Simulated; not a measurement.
# Cr2SBr2O (model structure): what the settings do to the optical spectrum, part 2 of 2

How far do the settings move the optical read-outs of Cr2SBr2O (model structure)? The cell was made here by substitution or stacking, whether or not such a phase is known. It was built so: 1 of the 2 O atoms of the cell replaced by S in the Pmmn structure of CrBrO.

DFT, PBE, plane-wave PAW, default files, scalar-relativistic, independent-particle optical response without local fields.

So far, electronic dielectric constant ε∞, mean over x, y and z (by symmetry where fewer were run): step 3 (spectrum) 9.41.

In doubt: warnings of the run leave room for a lower electronic state (step 4), so energies may not be the lowest and differences between runs may mislead.

## (5) Line shape, Methfessel-Paxton

Only the lines' width or shape changes, not the transitions.

input.yaml reads:

```yaml
crystal:
  lattice:
    - [3.4018604379, 0.0, 0.0]
    - [0.0, 4.4700611583, 0.0]
    - [0.0, 0.0, 9.0928469109]
  atoms:
    - { symbol: Br, position: [0.5, 0.0, 0.6914260444] }
    - { symbol: Br, position: [0.0, 0.5, 0.297837204] }
    - { symbol: Cr, position: [0.0, 0.0, 0.8936556533], spin: 3.0 }
    - { symbol: Cr, position: [0.5, 0.5, 0.0949057232], spin: 3.0 }
    - { symbol: S, position: [0.5, 0.0, 0.0639732306] }
    - { symbol: O, position: [0.0, 0.5, 0.9582021446] }
magnetization:
  spin_polarized: true
kpoints:
  mp_grid: { grid: [7, 5, 3] }
scf:
  occupations: { method: gaussian, width: 0.02 }
hamiltonian:
  xc: pbe
  pseudopotentials: { kind: paw }
output:
  optics:
    e_range: [0, 30]
    de: 0.05
    sigma: 0.1
    scheme: methfessel_paxton
    nscf_kmesh: { grid: [7, 6, 3] }
    bands: auto
```

The run is started by

```bash
dft run input.yaml --threads 2 --pin off --max-ram 5120MiB --backend cpu --events-out ev --progress --plain --runs-dir out
```

Numbers of over 12 decimals in the logs are rounded to 6 here.

The log of the run:

```text
[...]
Crystal: 6 atoms, lattice volume = 138.271 Å³
Basis set: ecut = 420 eV, 2699 PW (Γ)
Bands: 36, of which v1, the nominal top of the filled ones, is band 27 counted from 1 (26 counted from 0)
[...]
k-points: 24 of 105 (time reversal used)
[...]
SCF 1 converged in 27 iterations: F = -13794.363523 eV  dr2 = 6.07e-13
[...]
SCF converged after 27 iterations
Magnetization: 6.0000 μB (30.0000 up, 24.0000 down)
[...]
Free energy (F): -13794.363523 eV
[...]
Fermi energy:    4.958060 eV
[...]
(head of the table of spectra)
# eps_inf(xx yy zz) = 8.121517 13.690263 6.238867
# eps_inf_bands = all
# eps_inf_summed_bands(xx yy zz) = 8.104317 13.672948 6.221425
# eps_inf_completed(xx yy zz) = 8.121517 13.690263 6.238867
# k_sum = mesh_cells
# eps2_relative_error = 0.0006
# eps_inf_relative_error = 0.0037
# f_sum_n_eff(xx yy zz) = 38.401985 38.404217 38.395072 of n_electrons = 54.000000
# f_sum_n_eff_momentum_only(xx yy zz) = 33.714950 33.899749 33.681199
# n_bands = 137
# n_bands_set_by = photon_energy
# valid_up_to_ev = 42.549771
# evaluated_top_ev = 119.200000
# all_electron_strengths = true
# band_completion = completed
# lanczos_steps = 5
# wanted_up_to_ev = 31.277644
# change_inside_cells = 0.0002 (estimated)
```

It took 15 min on 2 threads of Arm Neoverse V2, shared host; peak memory 2.7 GiB; 21 min of CPU time.

This step gave:

- absolute magnetization: 6.446 μB
- site moments: 0.02246, -0.009896, 2.720, 2.437, -0.06552, -0.04742 μB
- electronic dielectric constant ε∞, mean over x, y and z (by symmetry where fewer were run): 9.350
- absorption onset, first axis (α over 10⁴ cm⁻¹, or the direct gap if that lies higher): 0.8680 eV
- main peak of Im epsilon, first axis: 4.005 eV
- photocurrent from vertical transitions in a film 500 nm thick on a perfect mirror (two passes), AM1.5G, no front reflection, all carriers collected: 66.40 mA/cm²
- least direct gap on the mesh: 0.4586 eV
- spectra valid up to: 42.55 eV
- program's estimate of the k-sum error in Im epsilon: 0.06 %
- electrons in the f-sum: 38.40

The Im ε, E ∥ x has structure finer than the step of the table below, so its rows give means over 1 eV, whole bins alone (the curve runs from 0 to 30 eV). Peaks (eV: height): base run 2.5: 6.95, 4.0: 8.57, 10.6: 4.65; line shape, Methfessel-Paxton 2.5: 7.61, 3.5: 8.07, 4.0: 8.74, 10.6: 4.84.

The runs together, line E ∥ x. Table of Im ε, E ∥ x by photon energy; means over each step:

```
photon energy (eV)  base run  line shape, Methfessel-Paxton
                 1     0.908                          0.905
                 2      4.47                           4.46
                 3      6.00                           6.02
                 4      7.68                           7.68
                 5      5.34                           5.35
                 6      3.60                           3.57
                 7      2.42                           2.43
                 8      1.99                           1.99
                 9      2.71                           2.71
                10      3.53                           3.53
                11      4.01                           4.03
                12      2.85                           2.84
                13      2.12                           2.12
                14      1.73                           1.73
                15      1.35                           1.35
                16     0.945                          0.946
                17     0.738                          0.737
                18     0.592                          0.592
                19     0.524                          0.524
                20     0.409                          0.409
                21     0.336                          0.336
                22     0.285                          0.285
                23     0.270                          0.270
                24     0.241                          0.240
                25     0.234                          0.234
                26     0.212                          0.212
                27     0.193                          0.193
                28     0.188                          0.188
                29     0.154                          0.154
```

ε∞ goes from 9.41 to 9.35, the least direct gap stays at 0.459 eV, the onset goes from 0.863 to 0.868 eV and the main peak stays at 4.01 eV, at about the same cost.

## (6) Cost and result

Times are for 2 threads of Arm Neoverse V2, shared host. The series side by side:

```
no.                            run  least direct gap on the mesh (eV)  electronic dielectric constant ε∞, mean over x, y and z (by symmetry where fewer were run)  main peak of Im epsilon, first axis (eV)  absorption onset, first axis (α over 10⁴ cm⁻¹, or the direct gap if that lies higher) (eV)    time  memory (GiB)
  1                       spectrum                             0.4586                                                                                       9.415                                     4.012                                                                                      0.8629  13 min           2.7
  2        antiferromagnetic start                             0.5852                                                                                       8.667                                     3.590                                                                                      0.8973  12 min           2.6
  3  line shape, Methfessel-Paxton                             0.4586                                                                                       9.350                                     4.005                                                                                      0.8680  15 min           2.7
```

## (7) Results

| Item | Value |
| --- | --- |
| electronic dielectric constant ε∞, mean over x, y and z (by symmetry where fewer were run) (independent particles) | 9.41 |
| absorption onset, first axis (α over 10⁴ cm⁻¹, or the direct gap if that lies higher) | 0.863 eV |
| main peak of Im epsilon, first axis | 4.01 eV |
| centre of weight of the strongest loss peak in the window, first axis | 19.7 eV |
| photocurrent from vertical transitions in a film 500 nm thick on a perfect mirror (two passes), AM1.5G, no front reflection, all carriers collected | 66.5 mA/cm² |

What this shows: ε∞ moves most in “antiferromagnetic start” (-8 %). It changes by under 1 % in “line shape, Methfessel-Paxton”. The absorption coefficient passes 10⁴ cm⁻¹ only at 0.86 eV, 0.40 eV above the least direct gap: the lowest transitions are weak or forbidden for this polarisation, or few states take part. Across the runs of step 6 the least direct gap on the mesh runs from 0.459 eV (spectrum) to 0.585 eV (antiferromagnetic start). Excitons and phonon-assisted transitions are missing, and so are local fields; PBE gaps are as a rule too small, which pulls the onset down and ε∞ up. In the base run ε includes the program's bounded estimate of what the bands above those summed add. Another magnetic start ended 12 meV an atom higher. The cell grew by 13 % in the relaxation, which can come from the guessed start or, where layers or molecules are weakly bound, from the missing dispersion term; a larger cell lowers ε.

[Logs are printed without paths, hosts, clocks, repeated set-up lines and the standing remarks that a program may print on its own settings, such as how far it seeks lower states.]

[Hosts, paths, dates, database ids (printed as entryN), source tags and the programs' standing remarks are cut or masked in the printed files.]
